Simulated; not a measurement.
## BeNi (Pm-3m): vibrational entropy S against temperature, fitted and tested on a withheld row

System: BeNi (Pm-3m), 1 Be and 1 Ni in the cell. Cell as run: a = 2.583, b = 2.583, c = 2.583 Å, angles 90.0, 90.0, 90.0°, 2 atoms. From the study “BeNi (Pm-3m): from the cell to its phonons”.

Method: DFT PBEsol, scalar-relativistic, plane waves, PAW; PAW set soft_1. Settings shared by all rows: cutoff 420 eV, 16×16×16 k-mesh, 4×4×4 q-mesh, Methfessel-Paxton occupations, smearing width 0.2 eV, PAW set soft 1. This run has no spin polarisation, although Ni can carry a moment. The phonon runs are without spin polarisation, although Ni often carries a moment. These are harmonic frequencies at zero temperature: anharmonic shifts, linewidths and thermal expansion are left out.

Harmonic thermodynamic functions per atom, from the density of states. Interpolated from a 4×4×4 q mesh.

The table, with one value held back:

```tsv
temperature (K)	vibrational entropy S (J/mol-atom/K)
0	0.00
50	0.46
100	3.26
200	10.85
300	17.90
400	23.80
500	28.74
600	32.93
700	?
800	39.74
900	42.58
1000	45.13
```

Choose a law, fit it, and give the withheld vibrational entropy S (temperature = 700 K).

**Law.** At high temperature the harmonic entropy is S = 3R [ln(T/θ₀) + 1] + b/T², with kθ₀ the geometric mean of ħω, so S − 3R ln T is a straight line in 1/T² (3R = 24.943 J/(mol K), T in K). Only rows from 300 K up are used. In symbols, S − 3R ln T = c0 + c1 (10⁴/T²), with vibrational entropy S in J/mol-atom/K.

**Fit.** Least squares on 7 rows: the means are 0.0399084 for 10⁴/T² and -126.313 for S − 3R ln T; the sums about the means are Sxx = 0.00797109 and Sxy = 0.220999. So c1 = Sxy/Sxx = 27.725 and c0 = -126.313 − c1 × 0.0399084 = -127.419.

```tsv
temperature (K)	10⁴/T²	S − 3R ln T	computed	fit	computed − fit
300	0.11111	-124.3717	17.90	17.933	-0.033
400	0.0625	-125.6475	23.80	23.761	0.039
500	0.04	-126.2735	28.74	28.703	0.037
600	0.027778	-126.6312	32.93	32.912	0.018
800	0.015625	-126.9969	39.74	39.751	-0.011
900	0.012346	-127.0949	42.58	42.598	-0.018
1000	0.01	-127.1729	45.13	45.161	-0.031
```

The intercept is 3R (1 − ln θ₀), so θ₀ = exp(1 − c0/3R) = 450 K, or 312 cm⁻¹.

**Prediction.** At temperature = 700 K, 10⁴/T² = 0.020408, the fit gives S − 3R ln T = -126.8532, so the law predicts 36.553 J/mol-atom/K. The computed value is 36.55 J/mol-atom/K, within one unit of its last digit of the prediction. The row lies between fitted rows, so this is an interpolation.

Run time: 3.4 min on 4 threads of Arm Neoverse V2, shared host (DFPT phonons, PBEsol, BeNi, 2 atoms, k-mesh 16×16×16, cutoff 420 eV, q-mesh 4×4×4).

[Logs are printed without paths, hosts, clocks, repeated set-up lines and the standing remarks that a program may print on its own settings, such as how far it seeks lower states.]

[Hosts, paths, dates, database ids (printed as entryN), source tags and the programs' standing remarks are cut or masked in the printed files.]
